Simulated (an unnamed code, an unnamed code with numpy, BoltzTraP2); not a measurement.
# How the level of theory moves the band edges of BN, part 2 of 2

Aim: how much do the gap and the masses of BN depend on the level of theory, and what does each level cost?

unnamed code; DFT LDA, scalar-relativistic, plane waves, PAW (the session's first sound run).

So far, gap on the ground-state mesh (eV): step 2 (the cell as tabulated, LDA) 4.35; step 4 (PBE, smearing width 0.01 eV) 4.46; step 5 (PBE, smearing width 0.01 eV, other band count) 4.46; step 6 (PBEsol, smearing width 0.01 eV) 4.28; step 7 (PBEsol, smearing width 0.01 eV, other band count) 4.28.

## Step 8: Ground state, r2SCAN

The same cell under r2SCAN, with the cutoff that its files recommend.

This step: DFT r2SCAN, scalar-relativistic, plane waves, PAW (unnamed code).

input.yaml reads:

```yaml
crystal:
  lattice:
    - [0.0, 1.813001, 1.813001]
    - [1.813001, 0.0, 1.813001]
    - [1.813001, 1.813001, 0.0]
  atoms:
    - { symbol: B, position: [0.0, 0.0, 0.0] }
    - { symbol: "N", position: [0.25, 0.25, 0.25] }
kpoints:
  mp_grid: { grid: [12, 12, 12] }
hamiltonian:
  xc: r2scan
scf:
  occupations: { method: gaussian, width: 0.01 }
output:
  forces: true
  stress: true
  eigenvalues: true
  populations: true
```

Launch:

```
> dft run input.yaml --threads 4 --pin off --max-ram 9216MiB --backend cpu --events-out ev --progress --plain --runs-dir out
```

Numbers of over 12 decimals in the logs are rounded to 6 here.

The log of the run:

```text
[...]
Crystal: 2 atoms, lattice volume = 11.919 Å³
Basis set: ecut = 500 eV, 307 PW (Γ), exchange–correlation on 80×80×80 points (64 copies of the dense FFT grid, shifted against one another)
Bands: 8, of which v1, the nominal top of the filled ones, is band 4 counted from 1 (3 counted from 0)
Symmetry: 24 space group operations
[...]
k-points: 72 of 1728 (time reversal used)
[...]
--- Stress (GPa, compression-positive) ---
       -5.157710       0.000000      -0.000000
       -0.000000      -5.157710       0.000000
       -0.000000       0.000000      -5.157710
  P = ⅓ Tr σ = -5.1577 GPa (-51.577 kbar)
--- Band table (eV; the first three rows and the last of 72) ---
[...]
--- Löwdin populations: 2 sites ---
  site symbol       q [e]
     0      B      2.6434
     1      N      5.3260
  spilling = 0.003820 (of n_electrons = 8.000000)
[key lines of the parts left out:]
SCF converged after 6 iterations
Free energy (F): -544.004022 eV
Fermi energy:    13.355563 eV
```

It took 0.65 s on 4 threads of Arm Neoverse V2, shared host; peak memory 0.3 GiB; 2.1 s of CPU time.

Numbers from this step:

| Property | Result |
| --- | --- |
| free energy | -544.0040 eV |
| pressure | -5.158 GPa |
| energy per atom | -272.0020 eV |
| gap on the ground-state mesh | 4.985 eV |
| direct gap on the ground-state mesh | 9.519 eV |

Against step 6 (now r2SCAN and cutoff 500 eV), the gap on the ground-state mesh goes from 4.28 to 4.99 eV, the pressure goes from -6.31 GPa to -5.16 GPa and the direct gap on the ground-state mesh goes from 8.73 eV to 9.52 eV. The first move goes the expected way: in the generalised Kohn-Sham scheme the meta-GGA's τ-dependent potential widens gaps.

## Step 9: Effective masses, r2SCAN

The geometry of step 7 again, with the functional and the cutoff changed.

input.yaml, the sections that differ from step 8:

```yaml
scf:
  occupations: { method: gaussian, width: 0.01 }
  n_extra_bands: 8
output:
  eigenvalues: true
  eigenstates:
    kpoints:
      - [0.0, -0.5, -0.5]
      - [0.0, -0.497691615, -0.497691615]
      - [0.002308385, -0.5, -0.497691615]
      - [0.002308385, -0.497691615, -0.5]
      - [0.001632274, -0.498367726, -0.496735451]
      - [-0.001632274, -0.498367726, -0.5]
      - [0.001632274, -0.496735451, -0.498367726]
      - [-0.001632274, -0.5, -0.498367726]
      [... 98 more points cut here ...]
checkpoint:
  read: start.run
  write: ck
  compress: false
  write_wavefunctions: false
  write_every: 100000
# crystal, kpoints, hamiltonian: as in step 8
```

The cutoff isn't typed and follows the default for these files.

The log of the run:

```text
[...]
Crystal: 2 atoms, lattice volume = 11.919 Å³
Basis set: ecut = 500 eV, 307 PW (Γ), exchange–correlation on 80×80×80 points (64 copies of the dense FFT grid, shifted against one another)
Bands: 12, of which v1, the nominal top of the filled ones, is band 4 counted from 1 (3 counted from 0)
Symmetry: 24 space group operations
[...]
k-points: 72 of 1728 (time reversal used)
[...]
Fermi energy:    13.355628 eV
[...]
--- Band table (eV; the first three rows and the last of 72) ---
  k-point 0: bands = [-10.3202, 10.8631, 10.8631, 10.8631, 20.3822, 20.3822, 20.3822, 21.7258, ... 4 higher]
  k-point 1: bands = [-10.1467, 9.9170, 10.6793, 10.6793, 20.5745, 20.6661, 20.6661, 22.3398, ... 4 higher]
  k-point 2: bands = [-9.6331, 7.7387, 10.2300, 10.2300, 20.8419, 21.3270, 21.3270, 23.7946, ... 4 higher]
  k-point 71: bands = [-4.3828, 2.9353, 3.7316, 4.2561, 21.1676, 25.0069, 26.2791, 26.2847, ... 4 higher]
[key lines of the parts left out:]
SCF converged after 2 iterations
Free energy (F): -544.004022 eV
```

It took 1.4 s on 4 threads; peak memory 0.28 GiB; 3.5 s of CPU time.

Numbers from this step:

```
gap                             : 4.985 eV
least direct gap at the extrema : 9.519 eV
```

Principal masses from central differences at 0.008 and 0.03 1/Å; none where several bands meet, where no mass tensor could be fitted or where the gap at the point is too small for a parabola. Band extrema:

| band | point | k1 | k2 | k3 | valleys in the zone | degeneracy | E - E_VBM (eV) | direct gap there (eV) | m1 (m_e) | m2 (m_e) | m3 (m_e) | DOS mass of one valley (m_e) | conductivity mass (m_e) | non-parabolicity (1/eV) |
| --- | --- | --- | --- | --- | --- | --- | --- | --- | --- | --- | --- | --- | --- | --- |
| conduction | X | 0 | -0.5 | -0.5 | 3 | 1 | 4.985 | 10.03 | 0.293 | 0.293 | 0.877 | 0.422 | 0.376 | - |
| valence | Γ | 0 | 0 | 0 | 1 | 3 | 0 | 9.519 | - | - | - | - | - | - |

The gap goes from 4.35 eV at the first level to 4.99 eV.

## Step 10: The levels side by side

This step: a comparison of the levels above (unnamed code with numpy post-processing).

Conductivity masses. Electrons: from the curvature at the edge. Holes: thermal values at 300 K, over all valleys and branches. CPU times add up the ground-state, band and mass runs of each level on shared hosts; where the first level's ground state is a relaxation, they do not compare like with like.

```csv
level,gap (eV),VBM,CBM,electron conductivity mass (mₑ),hole conductivity mass (mₑ),CPU (s)
"LDA, PAW",4.350,Γ,X,0.386,0.617,7
"PBE, PAW",4.462,Γ,X,0.387,0.621,7
"PBEsol, PAW",4.280,Γ,X,0.381,0.614,7
"r2SCAN, PAW",4.985,Γ,X,0.376,0.607,12
```

## Step 11: Results

- LDA, PAW: gap 4.35 eV, Γ to X, electron conductivity mass 0.386 mₑ
- PBE, PAW: gap 4.46 eV, Γ to X, electron conductivity mass 0.387 mₑ
- PBEsol, PAW: gap 4.28 eV, Γ to X, electron conductivity mass 0.381 mₑ
- r2SCAN, PAW: gap 4.99 eV, Γ to X, electron conductivity mass 0.376 mₑ

In words: The electron mass moves less than the gap (0.38 to 0.39 mₑ), so the choice among these levels matters little for it. At the common cell the levels leave pressures from -14.2 to -0.4 GPa; each relaxed on its own would give another gap. Every level here is semilocal, and such functionals tend to give gaps that are too small, so their spread is no measure of the error. All levels share one cell, so the differences come from the level of theory, with the cutoffs and files that go with it.

[Launcher and loader lines and one remark on files are left out of these logs.]

[Logs are printed without paths, hosts, clocks, repeated set-up lines and the standing remarks that a program may print on its own settings, such as how far it seeks lower states.]

[Hosts, paths, dates, database ids (printed as entryN), source tags and the programs' standing remarks are cut or masked in the printed files.]
